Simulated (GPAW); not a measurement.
Entries from a set of simulations; values are calculated unless marked as measured.

### KCl (Sylvite): one start, several treatments of the self-energy

Symmetry: Fm-3m, No. 225, cubic system. Conventional cell: a = 6.293 Å, b = 6.293 Å, c = 6.293 Å, α = 90.00°, β = 90.00°, γ = 90.00°. Nearest to K lie 6 Cl at 3.15 Å. Nearest to Cl lie 6 K at 3.15 Å. Farther neighbours and most contacts between anions are not listed.

- method: DFT, PBE, plane waves, PAW (and 1 further level or step)
- program: GPAW 26.7.0
- settings of one run: cutoff 450 eV, GPAW PAW setups 1.2.1 data release, 4×4×4 k-mesh, nbands 269
- cost: 4 runs, 13 min in all on 4 MPI ranks of Intel Xeon Platinum 8259CL at 2.50GHz (Skylake/Cascade Lake), shared host (the runs of this entry)
- notes: The cell and positions come from the Crystallography Open Database and are kept as given unless a step says otherwise. Bands and cutoff are finite, so the gap is not at the basis limit. The miss can reach some tenths of an eV and take either sign; the mesh is an error of its own.
- G0W0, Godby-Needs plasmon pole: 7.996 eV
- G0W0, full frequency, Hilbert transform: 8.087 eV
- G0W0, multipole: 7.940 eV
- known limits: not at the basis limit

G0W0, full frequency, Hilbert transform: +0.091 eV against G0W0, Godby-Needs plasmon pole. G0W0, multipole: −0.056 eV against G0W0, Godby-Needs plasmon pole.

[Runs of the session that timed out or met a known fault of the program may be left out.]

[Hosts, paths, dates, database ids (printed as entryN), source tags and the programs' standing remarks are cut or masked in the printed files.]
